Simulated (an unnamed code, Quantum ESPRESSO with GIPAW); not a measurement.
# 19F and 39K NMR of K2GeF6, calculated, part 2 of 2

Wanted: NMR shieldings and quadrupolar couplings for each site of K2GeF6.

Quantum ESPRESSO with GIPAW; PBEsol.

So far. Step 3 (Magnetic response): An axis of order three or more runs through Ge, K(1) and K(2), so two principal values coincide and the skew is ±1. In this run the largest span is that of F(1) (site symmetry m), with principal values 179.2, 191.1 and 346.4 ppm. On F(1) the most shielded direction lies along its short bond to Ge: a field along the bond can't mix the bonding orbital with those across it, so the paramagnetic term is smallest there.

## Step 4: Quadrupolar couplings

Level of this step: DFT, PBEsol, plane-wave PAW, default files, scalar-relativistic, field gradients (unnamed code).

39K and 73Ge have a quadrupole moment, which couples to the field gradient and broadens the lines. The gradient is a property of the ground-state density and needs no response; it is taken from a second code that counts the whole PAW charge. C_Q = eQV_zz/h, with Q = 0.0603 barn for 39K, -0.196 barn for 73Ge.

This step: DFT, PBEsol, plane-wave PAW, default files (PAW set soft_2), scalar-relativistic, field gradients (unnamed code), on the same atoms.

Contents of input.yaml:

```yaml
crystal:
  lattice:
    - [5.6850460901, 0.0, 0.0]
    - [-2.842523045, 4.9233943357, 0.0]
    - [0.0, 0.0, 9.22683612]
  atoms:
    - { symbol: Ge, position: [0.33333333, 0.66666667, 0.2573463212] }
    - { symbol: Ge, position: [0.66666667, 0.33333333, 0.7573463212] }
    - { symbol: K, position: [0.33333333, 0.66666667, 0.8733090046] }
    - { symbol: K, position: [0.66666667, 0.33333333, 0.3733090046] }
    - { symbol: K, position: [0.0, 0.0, 0.5973689202] }
    - { symbol: K, position: [0.0, 0.0, 0.0973689202] }
    - { symbol: F, position: [0.8205039273, 0.1794960727, 0.8658436228] }
    - { symbol: F, position: [0.6410078545, 0.8205039273, 0.3658436228] }
    - { symbol: F, position: [0.1794960727, 0.3589921455, 0.3658436228] }
    - { symbol: F, position: [0.8205039273, 0.6410078545, 0.8658436228] }
    - { symbol: F, position: [0.3589921455, 0.1794960727, 0.8658436228] }
    - { symbol: F, position: [0.1794960727, 0.8205039273, 0.3658436228] }
    - { symbol: F, position: [0.4830469839, 0.5169530161, 0.1414826285] }
    - { symbol: F, position: [0.9660939677, 0.4830469839, 0.6414826285] }
    - { symbol: F, position: [0.5169530161, 0.0339060323, 0.6414826285] }
    - { symbol: F, position: [0.4830469839, 0.9660939677, 0.1414826285] }
    - { symbol: F, position: [0.0339060323, 0.5169530161, 0.1414826285] }
    - { symbol: F, position: [0.5169530161, 0.4830469839, 0.6414826285] }
kpoints:
  mp_grid: { grid: [4, 4, 2] }
scf:
  occupations: { method: fixed }
hamiltonian:
  xc: pbesol
  pseudopotentials: { kind: paw, frozen_core: stored }
output:
  forces: false
  stress: false
  efg: { quadrupole_moments_barn: { Ge: -0.196, K: 0.0603 } }
  write_density: true
  write_potential: true
  elf: true
  volumetric_format: npy
```

Command:

```sh
$ dft run input.yaml --threads 4 --pin off --max-ram 16384MiB --backend cpu --events-out ev --progress --plain --runs-dir out
```

Log:

```text
[... set-up, SCF cycles and energies left out ...]
--- PAW observables at the nuclei: V_zz in 10²¹ V/m², potentials from the cell's mean, atoms counted from 1 ---
  atom   1  Ge V_zz =    +0.497727   η = 0.0000   by run symmetry: allowed   C_q = -2.3589 MHz
  atom   2  Ge V_zz =    +0.497727   η = 0.0000   by run symmetry: allowed   C_q = -2.3589 MHz
  atom   3  K  V_zz =    -0.250565   η = 0.0000   by run symmetry: allowed   C_q = -0.3653 MHz
  atom   4  K  V_zz =    -0.250565   η = 0.0000   by run symmetry: allowed   C_q = -0.3653 MHz
  atom   5  K  V_zz =    +0.437194   η = 0.0000   by run symmetry: allowed   C_q = +0.6375 MHz
  atom   6  K  V_zz =    +0.437194   η = 0.0000   by run symmetry: allowed   C_q = +0.6375 MHz
  atom   7  F  V_zz =   +13.826750   η = 0.1215   by run symmetry: allowed
  atom   8  F  V_zz =   +13.826750   η = 0.1215   by run symmetry: allowed
  atom   9  F  V_zz =   +13.826750   η = 0.1215   by run symmetry: allowed
  atom  10  F  V_zz =   +13.826750   η = 0.1215   by run symmetry: allowed
  atom  11  F  V_zz =   +13.826750   η = 0.1215   by run symmetry: allowed
  atom  12  F  V_zz =   +13.826750   η = 0.1215   by run symmetry: allowed
  atom  13  F  V_zz =   +12.450372   η = 0.0134   by run symmetry: allowed
  atom  14  F  V_zz =   +12.450372   η = 0.0134   by run symmetry: allowed
  atom  15  F  V_zz =   +12.450372   η = 0.0134   by run symmetry: allowed
  atom  16  F  V_zz =   +12.450372   η = 0.0134   by run symmetry: allowed
  atom  17  F  V_zz =   +12.450372   η = 0.0134   by run symmetry: allowed
  atom  18  F  V_zz =   +12.450372   η = 0.0134   by run symmetry: allowed
--- Band table (eV; the first three rows and the last of 8) ---
  k-point 0: bands = ["-23.7598", "-23.7396", "-23.6933", "-23.6858", "-21.0025", "-21.0025", "-20.9976", "-20.9976", "-20.2624", "-20.2622", "-20.2609", "-20.2609", "-20.2608", "-20.2608", "-19.5033", "-19.4680", "-18.5556", "-18.5349", "-18.5349", "-18.4967", "-18.4967", "-18.4690", "-17.3559", "-17.3559", "-17.3183", "-17.3183", "-7.4557", "-7.4557", "-7.4301", "-7.3863", "-7.3863", "-7.3735", "-7.3225", "-7.3225" [...]
  k-point 1: bands = ["-23.7504", "-23.7504", "-23.6888", "-23.6888", "-21.0000", "-21.0000", "-21.0000", "-21.0000", "-20.2623", "-20.2623", "-20.2609", "-20.2609", "-20.2609", "-20.2609", "-19.4865", "-19.4865", "-18.5160", "-18.5160", "-18.5160", "-18.5160", "-18.5115", "-18.5115", "-17.3368", "-17.3368", "-17.3368", "-17.3368", "-7.4254", "-7.4254", "-7.4254", "-7.4254", "-7.3863", "-7.3863", "-7.2901", "-7.2901" [...]
  k-point 2: bands = ["-23.7517", "-23.7376", "-23.6924", "-23.6888", "-21.0046", "-21.0024", "-21.0006", "-20.9971", "-20.2624", "-20.2622", "-20.2609", "-20.2608", "-20.2608", "-20.2607", "-19.4942", "-19.4624", "-18.5613", "-18.5411", "-18.5343", "-18.5142", "-18.4977", "-18.4565", "-17.3761", "-17.3562", "-17.3440", "-17.3151", "-7.4254", "-7.4077", "-7.3848", "-7.3783", "-7.3719", "-7.3482", "-7.3118", "-7.2744" [...]
  k-point 7: bands = ["-23.7392", "-23.7392", "-23.6922", "-23.6922", "-21.0038", "-21.0038", "-21.0009", "-21.0009", "-20.2623", "-20.2623", "-20.2607", "-20.2607", "-20.2606", "-20.2606", "-19.4707", "-19.4707", "-18.5611", "-18.5611", "-18.5389", "-18.5389", "-18.4614", "-18.4614", "-17.3712", "-17.3712", "-17.3461", "-17.3461", "-7.3734", "-7.3734", "-7.3664", "-7.3664", "-7.3319", "-7.3319", "-7.2754", "-7.2754" [...]

[the lines on potentials at the nuclei are left out]
```

The job ended after 6 s (4 threads of Arm Neoverse V1, shared host; peak memory 0.84 GiB).

Among nuclei of half-integer spin the second-order effect is largest for 73Ge on Ge (spin 9/2, C_Q -2.36 MHz): at 9.4 T it moves the centre of gravity of the MAS line by -39 ppm from δ_iso, and by a quarter of that at twice the field, by δ_Q = −(3/40)(C_Q/ν0)²(1 + η²/3)[I(I+1) − 3/4]/[I²(2I−1)²] × 10⁶ ppm with ν0 = 14.0 MHz.

## Step 5: Sites, surroundings and shifts

Covalently bonded atoms count as neighbours within 1.18 times the sum of their radii. Otherwise a cation's neighbours lie within 1.2 times its shortest bond (1.3 for large cations, each anion's radius taken off where they differ), and an anion's are the cations that count it.

```tsv
site	atom no.	atoms in cell	surroundings	bonds (Å)	σ_iso (ppm)	C_Q (MHz)	η_Q
Ge	1	2	GeF6	1.82 to 1.82	1522	-2.36	0.00
K(1)	3	2	KF12	2.80 to 2.88	1201.5	-0.37	0.00
K(2)	5	2	KF12	2.77 to 3.04	1220.2	0.64	0.00
F(1)	7	6	bound to GeK4	1.82 to 3.04	238.9	-	-
F(2)	13	6	bound to GeK4	1.82 to 2.88	227.3	-	-
```

The 2 K sites spread over 18.8 ppm in shielding, from K(1) (least shielded) to K(2). The 2 F sites spread over 11.6 ppm in shielding, from F(2) (least shielded) to F(1).

Simulated spectrum: 19F MAS at 100 kHz, 7.05 T (282.5 MHz), lines broadened by 2 ppm; the axis counts ppm from the isotropic position of F(1), as −Δσ; rigid lattice, with dipolar and J couplings left out. Lines over 1.5 % of the strongest (ppm: area): 11.6: 1.00, 0.0: 1.00.

At this broadening the 2 isotropic lines are resolved; in a real sample the residual dipolar coupling among these abundant spins may hide that.

Simulated spectrum: 39K fast MAS, 9.4 T (18.7 MHz), central transition to second order, lines broadened by 3 ppm; the axis counts ppm from the isotropic position of K(2), as −Δσ; rigid lattice, with dipolar and J couplings and satellite transitions left out.

offset (ppm), intensity and a bar:
```
     30.9       0.00 
     27.2       0.00 
     23.5       0.01 
     19.8       0.03 #
     16.4       0.45 ##############
     14.4       1.00 ##############################
     12.7       0.82 #########################
      9.0       0.63 ###################
      5.6       0.81 ########################
      5.0       0.84 #########################
      1.9       0.25 #######
     -1.8       0.11 ###
     -5.2       0.06 ##
     -8.9       0.18 #####
    -11.5       0.56 #################
    -12.6       0.48 ##############
    -16.3       0.29 #########
    -19.7       0.24 #######
    -23.4       0.22 #######
    -27.1       0.21 ######
    -30.5       0.21 ######
    -34.2       0.21 ######
    -37.9       0.23 #######
    -41.3       0.29 #########
    -44.4       0.43 #############
    -45.0       0.41 ############
    -48.7       0.06 ##
    -52.3       0.04 #
    -55.8       0.04 #
    -59.4       0.03 #
    -63.1       0.03 #
    -66.5       0.03 #
    -70.2       0.03 #
    -73.9       0.01 
    -77.3       0.00 
    -81.0       0.00 
    -84.7       0.00 
    -88.1       0.00
```

Most prominent maxima (ppm: height): 14.4: 1.00, 5.0: 0.84, -11.5: 0.56, -44.4: 0.43.

## Step 6: Summary of results

| Quantity | Value |
| --- | --- |
| 19F shielding without shape term | 227.3, 238.9 ppm |
| 39K shielding without shape term | 1201.5, 1220.2 ppm |
| 39K size of C_Q | 0.37, 0.64 MHz |
| 73Ge shielding without shape term | 1522 ppm |
| 73Ge size of C_Q | 2.36 MHz |

In words: 19F has 2 sites, in the ratio 1:1: F(2) (bound to GeK4) at a shielding of 227.3 and F(1) (bound to GeK4) at a shielding of 238.9 ppm, shape term left out. A shift needs a reference, δ = σ_ref − σ, fixed on measured compounds; for 19F of this kind at this level too few were at hand, or they scattered too widely about a line, so none is given. No sound run at another cutoff or mesh is at hand, so convergence rests on the f-sum rule and on experience with these files. This build of gipaw.x prints that it is not audited and that its numbers are no references by themselves. It also reports spline_ps as false although the input sets it; why was not traced. The field gradients use PAW files made for PBE.

[Banner, clock, file and message-heading lines were taken out of the pw.x and gipaw.x logs.]

[Logs are printed without paths, hosts, clocks, repeated set-up lines and the standing remarks that a program may print on its own settings, such as how far it seeks lower states.]

[Hosts, paths, dates, database ids (printed as entryN), source tags and the programs' standing remarks are cut or masked in the printed files.]

[Where no reference line passes its bar on scatter, no shift is given, so a measured shift of this compound may stand uncompared.]

[This study's Quantum ESPRESSO runs used a patched development version (8.0dev).]
